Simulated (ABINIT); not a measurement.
# BN (Qingsongite): Bethe-Salpeter spectra with ABINIT, part 2 of 2

Aim: follow the lowest exciton of BN (Qingsongite) as the mesh is refined.

ABINIT 10.8.3; PBE and many-body steps on it, plane waves. Known limits of the many-body steps: not at the basis limit; bindings not settled in the k mesh.

So far. Step 9 (Dielectric constant by perturbation theory): The field response gives a mean ε∞ of 4.54, which the model screening below takes as its input. Step 11 (Empty states on the mesh, 12×12×12 mesh, 18 bands): On this mesh the gap is 4.571 eV.

**13. Empty states on the mesh, 14×14×14 mesh, 18 bands**

This step: DFT, PBE, plane waves, norm-conserving pseudopotentials.

The input, run.abi:

```
acell 3*1.0 Angstrom
rprim 
  -0.000000000000 1.807500000000 1.807500000000
  1.807500000000 0.000000000000 1.807500000000
  1.807500000000 1.807500000000 -0.000000000000
ntypat 2
znucl 5 7
natom 2
typat 1 2
xred 
  0.000000000000 0.000000000000 0.000000000000
  0.250000000000 0.250000000000 0.250000000000
pp_dirpath "pseudos"
pseudos "B.upf, N.upf"
ecut 36
ngkpt 14 14 14
nshiftk 1
shiftk 0.11 0.21 0.31
kptopt 3
chksymbreak 0
iscf -2
irdden 1
istwfk *1
nband 18
nbdbuf 4
tolwfr 1e-09
nstep 60
prtvol 0
indata_prefix "in"
outdata_prefix "out"
tmpdata_prefix "tmp"
```

Started as:

```
> OMP_NUM_THREADS=1 mpirun -n 4 abinit run.abi > log
```

Run time: 2.8 min. Hardware: 4 MPI ranks of Arm Neoverse V1, shared host; peak memory 0.88 GiB; 11 min of CPU time.

Numbers from this step:

```
gap                                                           : 4.561 eV
k of the valence top                                          : 0.0079, 0.015, 0.0221
k of the conduction bottom                                    : 0.0079, -0.485, -0.4779
least direct gap                                              : 8.879 eV
k points computed                                             : 2744
lowest point of the top converged band, above the valence top : 29.19 eV
```

On this mesh the gap is 4.561 eV.

**14. Denser, shifted k mesh (14×14×14)**

This step: Bethe-Salpeter equation on PBE with a scissors shift, plane waves, norm-conserving pseudopotentials.

Changes to run.abi since step 13:

```diff
@@ -20,10 +20,23 @@
 chksymbreak 0
-iscf -2
+istwfk *1
+occopt 1
+irdwfk 1
+optdriver 99
+bs_calctype 1
+mbpt_sciss 1.473 eV
+bs_loband 2
+nband 7
+bs_exchange_term 1
+bs_coulomb_term 21
+bs_coupling 0
+bs_algorithm 2
+bs_freq_mesh 0 16 0.1 eV
+zcut 0.15 eV
+ecuteps 3
+ecutwfn 18
+inclvkb 2
+mdf_epsinf 4.54
 irdden 1
-istwfk *1
-nband 18
-nbdbuf 4
-tolwfr 1e-09
-nstep 60
-prtvol 0
+bs_haydock_niter 300
+bs_haydock_tol -0.02 0
 indata_prefix "in"
```

Elapsed: 38 min, on 4 MPI ranks; peak memory 11 GiB.

Numbers from this step:

```
direct gap of the transition levels : 10.35 eV
transitions in the window           : 24696
Coulomb term of one mesh cell       : 0.2823 eV
```

**15. Negative scissors**

Changes to run.abi since step 14:

```diff
@@ -15,6 +15,6 @@
 ecut 36
-ngkpt 14 14 14
+ngkpt 8 8 8
 nshiftk 1
-shiftk 0.11 0.21 0.31
-kptopt 3
+shiftk 0 0 0
+kptopt 1
 chksymbreak 0
@@ -25,18 +25,15 @@
 bs_calctype 1
-mbpt_sciss 1.473 eV
+mbpt_sciss -3.0 eV
 bs_loband 2
-nband 7
+nband 6
 bs_exchange_term 1
-bs_coulomb_term 21
+bs_coulomb_term 11
 bs_coupling 0
-bs_algorithm 2
-bs_freq_mesh 0 16 0.1 eV
+bs_algorithm 1
+bs_freq_mesh 0 9 0.05 eV
 zcut 0.15 eV
-ecuteps 3
+ecuteps 4
 ecutwfn 18
 inclvkb 2
-mdf_epsinf 4.54
-irdden 1
-bs_haydock_niter 300
-bs_haydock_tol -0.02 0
+irdscr 1
 indata_prefix "in"
```

Run time: 2.6 min. Hardware: 4 MPI ranks; peak memory 0.43 GiB; 10 min of CPU time.

The run ended normally, though the input holds a fault or crude settings.

The fault put into this input: negative scissors.

**16. The runs together**

Times are wall times on 4 MPI ranks of Arm Neoverse V1, shared host, good to a factor of about two.

```csv
run,mesh,transitions,broadening (eV),direct gap (eV),lowest state (eV),binding (eV),mesh cell's term (eV),tallest peak (eV),height,time
excitons,8×8×8,4608,0.15,10.351,9.776,0.575,0.521,10.20,20.7,7.6 min
triplet (no exchange term),8×8×8,3072,0.15,10.351,9.784,0.567,0.521,-,-,2.6 min
beyond Tamm-Dancoff,8×8×8,3072,0.15,10.351,9.790,0.561,0.521,10.20,16.5,19 min
RPA with local fields (no direct term),8×8×8,4608,0.15,10.351,-,-,-,13.30,14.7,11 s
model screening,8×8×8,4608,0.15,10.351,-,-,0.494,10.20,19.9,1.8 min
"denser, shifted k mesh (12×12×12)",12×12×12,10368,0.15,10.352,-,-,0.329,10.50,21.1,7 min
"denser, shifted k mesh (14×14×14)",14×14×14,24696,0.15,10.352,-,-,0.282,10.40,24.9,38 min
```

**17. Summary of results**

| Item | Value |
| --- | --- |
| excitons | lowest state 9.776 eV (not settled in the k mesh) |
| triplet (no exchange term) | lowest state 9.784 eV (not settled in the k mesh) |
| beyond Tamm-Dancoff | lowest state 9.790 eV (not settled in the k mesh) |
| RPA with local fields (no direct term) | tallest peak 13.3 eV |
| model screening | tallest peak 10.2 eV |
| denser, shifted k mesh (12×12×12) | tallest peak 10.5 eV |
| denser, shifted k mesh (14×14×14) | tallest peak 10.4 eV |

What this shows: On the 8×8×8 mesh the lowest exciton lies at 9.776 eV, 0.575 eV below the direct gap; one cell of the mesh carries a screened Coulomb term of 0.52 eV, so this binding is not shown settled. The rigid shift leaves the direct gap −0.58 eV from the G0W0 value, so all exciton energies with it are off by about as much; bindings are little touched. Triplet (no exchange term), against «excitons (8×8×8)»: the lowest state moves by +0.008 eV (keys changed: nband, bs_exchange_term and bs_freq_mesh). Triplets are dark. Beyond Tamm-Dancoff, against «excitons (8×8×8)»: the lowest state moves by +0.014 eV (keys changed: nband, bs_coupling and bs_freq_mesh). RPA with local fields (no direct term), against «excitons (8×8×8)»: the tallest peak goes from 10.20 eV to 13.30 eV (keys changed: bs_coulomb_term, bs_algorithm, bs_haydock_niter and bs_haydock_tol). Model screening, against «excitons (8×8×8)»: the tallest peak stays (keys changed: bs_coulomb_term, bs_algorithm, irdscr, mdf_epsinf, irdden, bs_haydock_niter and bs_haydock_tol). Denser, shifted k mesh (12×12×12), against «model screening (8×8×8)»: the tallest peak goes from 10.20 eV to 10.50 eV (keys changed: ngkpt, shiftk, kptopt, nband, ecuteps and the band window). Denser, shifted k mesh (14×14×14), against «denser, shifted k mesh (12×12×12)»: the tallest peak goes from 10.50 eV to 10.40 eV (keys changed: ngkpt, nband and the band window). For «beyond Tamm-Dancoff» the program prints the energy to 0.01 eV alone, so further digits and smaller shifts mean nothing. A rigid shift treats all transitions alike. In the G0W0 table the openings from the upper filled bands to the empty bands at the same k run from +1.96 to +2.08 eV (median +2.05), where the shift is +1.47 eV, so peaks stand off by such differences. Lines within a few meV of each other can be one level split by numerical noise, or distinct levels. Screening is static and electronic alone, and only transitions inside the band window count.

[Paths, hosts, dates, memory and timing lines, banners, echoed tables and standing remarks are left out of the program output.]

[Logs are printed without paths, hosts, clocks, repeated set-up lines and the standing remarks that a program may print on its own settings, such as how far it seeks lower states.]

[Runs of the session that timed out or met a known fault of the program may be left out.]

[Hosts, paths, dates, database ids (printed as entryN), source tags and the programs' standing remarks are cut or masked in the printed files.]

[G0W0 gaps are taken among the corrected bands and points alone; a level outside them can change the order at an edge.]

[Where the unnamed code stands beside ABINIT at settings called matched, ABINIT's density can come from a denser mesh and the files from another edition; pairs whose starting gaps differed by over 0.03 eV were left out, so agreement reads better than it is.]
